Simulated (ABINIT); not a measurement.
## A GW chain in ABINIT: LiBr (P6_3mc)

Wanted: ground state, empty states, screening and self-energy for LiBr (P6_3mc).

Program: ABINIT 10.8.3. Level of theory: LDA and many-body steps on it, plane waves. Results are calculated unless marked as measured.

Report form: the programs' logs are mostly left out.

### 1. Starting point

It takes space group P6_3mc (No. 186, hexagonal). The conventional cell has a = 4.140 Å, b = 4.140 Å, c = 6.693 Å, α = 90.00°, β = 90.00°, γ = 120.00°. Nearest to Li lie 4 Br at 2.52 to 2.54 Å. Nearest to Br lie 4 Li at 2.52 to 2.54 Å. Farther neighbours and most contacts between anions are not listed.

The cell and positions are those that the Materials Project relaxed with its own functionals (PBE, PBE+U or r2SCAN), kept fixed. This is not the form that LiBr usually takes at ambient conditions.

### 2. Ground state

This step: ABINIT 10.8.3; DFT, LDA, plane waves, norm-conserving pseudopotentials.

The ground-state density comes first.

File run.abi:

```
acell 3*1.0 Angstrom
rprim 
  4.139870978409 -0.000000000002 0.000000000000
  -2.069935489203 3.585233435693 0.000000000000
  0.000000000000 0.000000000000 6.693291490000
ntypat 2
znucl 3 35
natom 4
typat 1 1 2 2
xred 
  0.666666666667 0.333333333333 0.876875240000
  0.333333333333 0.666666666667 0.376875240000
  0.666666666667 0.333333333333 0.498122760000
  0.333333333333 0.666666666667 0.998122760000
pp_dirpath "pseudos"
pseudos "Li.upf, Br.upf"
ecut 33
ngkpt 6 6 4
nshiftk 1
shiftk 0 0 0
kptopt 1
chksymbreak 0
nband 16
occopt 1
tolvrs 1e-10
nstep 60
prtwf 0
optforces 0
optstress 0
indata_prefix "in"
outdata_prefix "out"
tmpdata_prefix "tmp"
```

Command:

```
OMP_NUM_THREADS=1 mpirun -n 4 abinit run.abi > log
```

The job ended after 45 s (4 MPI ranks of Intel Xeon Platinum 8259CL at 2.50GHz (Skylake/Cascade Lake), shared host; peak memory 0.43 GiB; 3 min of CPU time).

This step gave:

| Quantity | Value |
| --- | --- |
| total energy | -1252.4260 eV |
| gap | 4.634 eV |
| k of the valence top | 0, 0, 0 |
| k of the conduction bottom | 0, 0, 0 |
| least direct gap | 4.634 eV |

The gap is direct, at Γ.

### 3. Bands along the symmetry lines

The cheap functional maps the bands first; the places of the edges decide which points the dearer methods must see.

File run.abi:

```
acell 3*1.0 Angstrom
rprim 
  4.139870978409 -0.000000000002 0.000000000000
  -2.069935489203 3.585233435693 0.000000000000
  0.000000000000 0.000000000000 6.693291490000
ntypat 2
znucl 3 35
natom 4
typat 1 1 2 2
xred 
  0.666666666667 0.333333333333 0.876875240000
  0.333333333333 0.666666666667 0.376875240000
  0.666666666667 0.333333333333 0.498122760000
  0.333333333333 0.666666666667 0.998122760000
pp_dirpath "pseudos"
pseudos "Li.upf, Br.upf"
ecut 33
iscf -2
irdden 1
kptopt 0
nkpt 75
kpt 
  0.00000000 0.00000000 0.00000000
  0.06250000 0.00000000 0.00000000
  0.12500000 0.00000000 0.00000000
  0.18750000 0.00000000 0.00000000
  0.25000000 0.00000000 0.00000000
  0.31250000 0.00000000 0.00000000
  0.37500000 0.00000000 0.00000000
  0.43750000 0.00000000 0.00000000
  0.50000000 0.00000000 0.00000000
  0.47916667 0.04166667 0.00000000
  0.45833333 0.08333333 0.00000000
  0.43750000 0.12500000 0.00000000
  0.41666666 0.16666666 0.00000000
  0.39583333 0.20833333 0.00000000
  0.37500000 0.25000000 0.00000000
  0.35416666 0.29166666 0.00000000
  0.33333333 0.33333333 0.00000000
  0.29166666 0.29166666 0.00000000
  0.25000000 0.25000000 0.00000000
  0.20833333 0.20833333 0.00000000
  0.16666666 0.16666666 0.00000000
  0.12500000 0.12500000 0.00000000
  0.08333333 0.08333333 0.00000000
  0.04166667 0.04166667 0.00000000
  0.00000000 0.00000000 0.00000000
  0.00000000 0.00000000 0.06250000
  0.00000000 0.00000000 0.12500000
  0.00000000 0.00000000 0.18750000
  0.00000000 0.00000000 0.25000000
  0.00000000 0.00000000 0.31250000
  0.00000000 0.00000000 0.37500000
  0.00000000 0.00000000 0.43750000
  0.00000000 0.00000000 0.50000000
  0.06250000 0.00000000 0.50000000
  0.12500000 0.00000000 0.50000000
  0.18750000 0.00000000 0.50000000
  0.25000000 0.00000000 0.50000000
  0.31250000 0.00000000 0.50000000
  0.37500000 0.00000000 0.50000000
  0.43750000 0.00000000 0.50000000
  0.50000000 0.00000000 0.50000000
  0.47916667 0.04166667 0.50000000
  0.45833333 0.08333333 0.50000000
  0.43750000 0.12500000 0.50000000
  0.41666666 0.16666666 0.50000000
  0.39583333 0.20833333 0.50000000
  0.37500000 0.25000000 0.50000000
  0.35416666 0.29166666 0.50000000
  0.33333333 0.33333333 0.50000000
  0.29166666 0.29166666 0.50000000
  0.25000000 0.25000000 0.50000000
  0.20833333 0.20833333 0.50000000
  0.16666666 0.16666666 0.50000000
  0.12500000 0.12500000 0.50000000
  0.08333333 0.08333333 0.50000000
  0.04166667 0.04166667 0.50000000
  0.00000000 0.00000000 0.50000000
  0.50000000 0.00000000 0.50000000
  0.50000000 0.00000000 0.43750000
  0.50000000 0.00000000 0.37500000
  0.50000000 0.00000000 0.31250000
  0.50000000 0.00000000 0.25000000
  0.50000000 0.00000000 0.18750000
  0.50000000 0.00000000 0.12500000
  0.50000000 0.00000000 0.06250000
  0.50000000 0.00000000 0.00000000
  0.33333333 0.33333333 0.50000000
  0.33333333 0.33333333 0.43750000
  0.33333333 0.33333333 0.37500000
  0.33333333 0.33333333 0.31250000
  0.33333333 0.33333333 0.25000000
  0.33333333 0.33333333 0.18750000
  0.33333333 0.33333333 0.12500000
  0.33333333 0.33333333 0.06250000
  0.33333333 0.33333333 0.00000000
istwfk *1
nband 17
nbdbuf 2
tolwfr 1e-08
nstep 40
prtwf 0
prtvol 0
indata_prefix "in"
outdata_prefix "out"
tmpdata_prefix "tmp"
```

Wall time 66 s (4 MPI ranks); peak memory 0.44 GiB.

This step gave:

* gap: 4.634 eV
* k of the valence top: 0, 0, 0
* k of the conduction bottom: 0, 0, 0
* least direct gap: 4.634 eV

The gap is 4.634 eV, as in the run before at this level.

The electronic bands at the labelled points (eV, zero at the top of the highest filled band):

| point | band 7 | band 8 | band 9 | band 10 | band 11 | band 12 | band 13 | band 14 |
| --- | --- | --- | --- | --- | --- | --- | --- | --- |
| Γ | -0.40 | -0.04 | -0.04 | 0.00 | 4.63 | 6.67 | 8.44 | 8.44 |
| halfway | -0.93 | -0.71 | -0.21 | -0.20 | 5.84 | 7.37 | 7.98 | 8.88 |
| M | -1.28 | -0.97 | -0.66 | -0.36 | 6.55 | 6.62 | 7.56 | 8.79 |
| halfway | -1.27 | -1.09 | -0.74 | -0.64 | 6.59 | 7.36 | 7.77 | 9.13 |
| K | -1.35 | -1.07 | -0.92 | -0.92 | 6.39 | 8.43 | 8.78 | 8.78 |
| halfway | -1.21 | -0.69 | -0.39 | -0.28 | 6.22 | 7.58 | 8.14 | 8.22 |
| Γ | -0.40 | -0.04 | -0.04 | 0.00 | 4.63 | 6.67 | 8.44 | 8.44 |
| halfway | -0.35 | -0.35 | -0.10 | -0.10 | 5.11 | 6.53 | 8.48 | 8.48 |
| A | -0.22 | -0.22 | -0.22 | -0.22 | 5.98 | 5.98 | 8.69 | 8.69 |
| halfway | -0.66 | -0.66 | -0.47 | -0.47 | 6.36 | 6.36 | 8.37 | 8.37 |
| L | -0.69 | -0.69 | -0.65 | -0.65 | 6.05 | 6.05 | 8.39 | 8.39 |
| halfway | -1.10 | -1.10 | -0.51 | -0.51 | 6.54 | 6.54 | 8.41 | 8.41 |
| H | -1.53 | -1.53 | -0.47 | -0.47 | 7.24 | 7.24 | 7.70 | 7.70 |
| halfway | -0.77 | -0.77 | -0.52 | -0.52 | 6.55 | 6.55 | 8.27 | 8.27 |
| A | -0.22 | -0.22 | -0.22 | -0.22 | 5.98 | 5.98 | 8.69 | 8.69 |
| jump to L | -0.69 | -0.69 | -0.65 | -0.65 | 6.05 | 6.05 | 8.39 | 8.39 |
| halfway | -1.03 | -0.89 | -0.55 | -0.46 | 6.05 | 6.49 | 8.45 | 8.55 |
| M | -1.28 | -0.97 | -0.66 | -0.36 | 6.55 | 6.62 | 7.56 | 8.79 |
| jump to H | -1.53 | -1.53 | -0.47 | -0.47 | 7.24 | 7.24 | 7.70 | 7.70 |
| halfway | -1.55 | -1.21 | -0.65 | -0.65 | 6.80 | 7.78 | 7.78 | 8.31 |
| K | -1.35 | -1.07 | -0.92 | -0.92 | 6.39 | 8.43 | 8.78 | 8.78 |

### 4. Empty states on the mesh, 3×3×2 mesh, 81 bands

The sums over transitions need many empty states on a uniform mesh; this step solves for them.

File run.abi:

```
acell 3*1.0 Angstrom
rprim 
  4.139870978409 -0.000000000002 0.000000000000
  -2.069935489203 3.585233435693 0.000000000000
  0.000000000000 0.000000000000 6.693291490000
ntypat 2
znucl 3 35
natom 4
typat 1 1 2 2
xred 
  0.666666666667 0.333333333333 0.876875240000
  0.333333333333 0.666666666667 0.376875240000
  0.666666666667 0.333333333333 0.498122760000
  0.333333333333 0.666666666667 0.998122760000
pp_dirpath "pseudos"
pseudos "Li.upf, Br.upf"
ecut 33
ngkpt 3 3 2
nshiftk 1
shiftk 0 0 0
kptopt 1
chksymbreak 0
iscf -2
irdden 1
istwfk *1
nband 81
nbdbuf 6
tolwfr 1e-09
nstep 60
prtvol 0
indata_prefix "in"
outdata_prefix "out"
tmpdata_prefix "tmp"
```

It took 56 s on 4 MPI ranks; peak memory 0.37 GiB; 3.7 min of CPU time.

This step gave:

| Item | Value |
| --- | --- |
| gap | 4.634 eV |
| k of the valence top | 0, 0, 0 |
| k of the conduction bottom | 0, 0, 0 |
| least direct gap | 4.634 eV |
| k points computed | 6 |
| lowest point of the top converged band, above the valence top | 41.47 eV |

On this mesh the gap is 4.634 eV.

### 5. Screening, 3×3×2 mesh, 75 bands, screening to 106.1 eV

The RPA dielectric matrix is built and inverted for each q.

This step: RPA screening on LDA, plane waves, norm-conserving pseudopotentials.

Changes to run.abi since step 4:

```diff
@@ -22,10 +22,11 @@
 chksymbreak 0
-iscf -2
-irdden 1
 istwfk *1
-nband 81
-nbdbuf 6
-tolwfr 1e-09
-nstep 60
-prtvol 0
+occopt 1
+irdwfk 1
+optdriver 3
+nband 75
+ecuteps 3.9
+inclvkb 2
+awtr 1
+symchi 1
 indata_prefix "in"
```

Run time: 26 s. Hardware: 4 MPI ranks; peak memory 0.78 GiB.

This step gave:

| Quantity | Value |
| --- | --- |
| ε∞ with local fields, on this mesh, along the program's q direction | 2.813 |
| the same without local fields | 3.365 |
| plasma frequency | 16.66 eV |
| plane waves in the screening matrix | 251 |

Local fields lower ε∞ by 16 %. On a Γ-centred mesh this coarse the value itself is usually too large, while a short band sum pulls it down.

### 6. Self-energy, 3×3×2 mesh, 75 bands, screening to 106.1 eV

The self-energy is evaluated for the states that the input lists, and the levels follow from it, in one-shot runs by the linearised quasiparticle equation.

This step: G0W0 on LDA, plane waves, norm-conserving pseudopotentials.

Changes to run.abi since step 5:

```diff
@@ -25,8 +25,15 @@
 irdwfk 1
-optdriver 3
+optdriver 4
 nband 75
+gwcalctyp 0
+ecutsigx 33
+symsigma 1
+nkptgw 1
+kptgw 
+  0.0000000000 0.0000000000 0.0000000000
+bdgw 
+  8 12
 ecuteps 3.9
-inclvkb 2
-awtr 1
-symchi 1
+irdscr 1
+ppmodel 1
 indata_prefix "in"
```

Elapsed: 8 s, on 4 MPI ranks; peak memory 0.65 GiB.

Numbers from this step:

```
G0W0 gap on the points computed              : 7.046 eV
starting gap on the mesh                     : 4.634 eV
k of the valence top                         : 0, 0, 0
k of the conduction bottom                   : 0, 0, 0
Z at the valence top                         : 0.815
Z at the conduction bottom                   : 0.853
least direct G0W0 gap on the computed points : 7.046 eV
```

The gap on the mesh goes from 4.63 eV to 7.05 eV, a correction of +2.41 eV.

Limits: finite bands, cutoff and mesh; no spin-orbit coupling; coarse k mesh. v1 is the top filled band, c1 the lowest empty one. Levels before and after the correction, in eV, zero at the valence-band top of each column:

|  | conduction bottom | valence top |
| --- | --- | --- |
| Kohn-Sham | 4.63 | 0.00 |
| G0W0 | 7.05 | 0.00 |

|  | level | energy (eV) |
| --- | --- | --- |
| Kohn-Sham | Γ v3-v2 | -0.042 |
| Kohn-Sham | Γ v1 | 0.000 |
| Kohn-Sham | Γ c1 | 4.634 |
| Kohn-Sham | Γ c2 | 6.666 |
| G0W0 | Γ v3-v2 | -0.068 |
| G0W0 | Γ v1 | 0.000 |
| G0W0 | Γ c1 | 7.046 |
| G0W0 | Γ c2 | 9.280 |

### 7. Where the time went

Times are wall times on 4 MPI ranks of Intel Xeon Platinum 8259CL at 2.50GHz (Skylake/Cascade Lake), shared host, good to a factor of about two.

| step | time | share | memory (GiB) |
| --- | --- | --- | --- |
| ground state | 45 s | 22 % | 0.43 |
| bands along the symmetry lines | 66 s | 33 % | 0.44 |
| empty states on the mesh | 56 s | 28 % | 0.37 |
| screening | 26 s | 13 % | 0.78 |
| self-energy | 8 s | 4 % | 0.65 |

### 8. What came out

* LDA gap: 4.63 eV, direct
* G0W0 gap on the mesh: 7.05 eV
* GW settings: 3×3×2 mesh, 75 bands, screening to 106.1 eV, Godby-Needs plasmon pole
* known limits: not at the basis limit; no spin-orbit coupling; coarse k mesh

**Reading.** G0W0 moves the gap on the mesh from 4.63 eV to 7.05 eV (+2.41 eV), with Z of 0.81 and 0.85 at the edges. Local fields lower the RPA ε∞ on this mesh from 3.36 to 2.81; a Γ-centred mesh this coarse tends to raise both, most where the direct gap is narrow, while a short band sum lowers them. Only 1 of the mesh's irreducible points was corrected, so a valley elsewhere could overtake. Bands and cutoff are finite, so the gap is not at the basis limit. The miss can reach some tenths of an eV and take either sign; the mesh is an error of its own. In the G0W0 run levels were corrected at 1 k point alone, so a gap called «on the mesh» is the least over those, and an edge elsewhere would be missed. The 3×3×2 mesh is coarse for this cell, which bears on the long-range parts of exchange and screening. The many-body steps are scalar-relativistic: spin-orbit coupling is not in them.

[Paths, hosts, dates, memory and timing lines, banners, echoed tables and standing remarks are left out of the program output.]

[Logs are printed without paths, hosts, clocks, repeated set-up lines and the standing remarks that a program may print on its own settings, such as how far it seeks lower states.]

[Runs of the session that timed out or met a known fault of the program may be left out.]

[Hosts, paths, dates, database ids (printed as entryN), source tags and the programs' standing remarks are cut or masked in the printed files.]

[G0W0 gaps are taken among the corrected bands and points alone; a level outside them can change the order at an edge.]

[Where the unnamed code stands beside ABINIT at settings called matched, ABINIT's density can come from a denser mesh and the files from another edition; pairs whose starting gaps differed by over 0.03 eV were left out, so agreement reads better than it is.]
